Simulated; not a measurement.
Consider MgSiP2 (I-42d).

```
Mg Si P
1.0
    -2.86050    2.86050    5.04750
     2.86050   -2.86050    5.04750
     2.86050    2.86050   -5.04750
Mg Si P
2 2 4
Direct
  0.50000 0.50000 0.00000
  0.25000 0.75000 0.50000
  0.00000 0.00000 0.00000
  0.75000 0.25000 0.50000
  0.37500 0.33288 0.45788
  0.66712 0.12500 0.04212
  0.87500 0.91712 0.54212
  0.08288 0.62500 0.95788
```

Geometry: measured cell, ions relaxed with LDA. The runs that relaxed it are not among those shown.

Gaps computed with an electronic-structure code without a self-energy: LDA 1.15 eV, HSE06 1.93 eV and PBE0 2.60 eV.

Estimate the G0W0@LDA gap with 4×4×4 mesh, 982 empty bands, screening to 190 eV, PAW set soft_1 files.

About 1.93 eV: on its mesh the run moves the gap from 1.15 eV by +0.78 eV. Among the scalar-relativistic levels given, HSE06 is nearest (+0.00 eV). Bands and cutoff are finite, so the gap is not at the basis limit. The miss can reach some tenths of an eV and take either sign; the mesh is an error of its own.

Wall times in the study that this comes from, which may hold more runs than are used here (MgSiP2, 8 atoms, cutoff 420 eV), all on 1 × NVIDIA GB200 with 24 threads of Arm Neoverse V2, shared host:

| run | level | k-mesh | empty bands | screening cutoff | frequencies | wall time |
| --- | --- | --- | --- | --- | --- | --- |
| SCF and bands | LDA | 6×6×6 | – | – | – | 1.9 s |
| G0W0 | LDA | 4×4×4 | 982 | 190 eV | contour deformation | 27 s |
| SCF and bands | HSE06 | 4×4×4 | – | – | – | 5.1 s |
| SCF and bands | PBE0 | 4×4×4 | – | – | – | 5.5 s |

[Paths, hosts, dates, memory and timing lines, banners, echoed tables and standing remarks are left out of the program output.]

[Logs are printed without paths, hosts, clocks, repeated set-up lines and the standing remarks that a program may print on its own settings, such as how far it seeks lower states.]

[Runs of the session that timed out or met a known fault of the program may be left out.]

[Cells called generated may have been cut or substituted from an entry of the Crystallography Open Database or the Materials Project.]

[Hosts, paths, dates, database ids (printed as entryN), source tags and the programs' standing remarks are cut or masked in the printed files.]
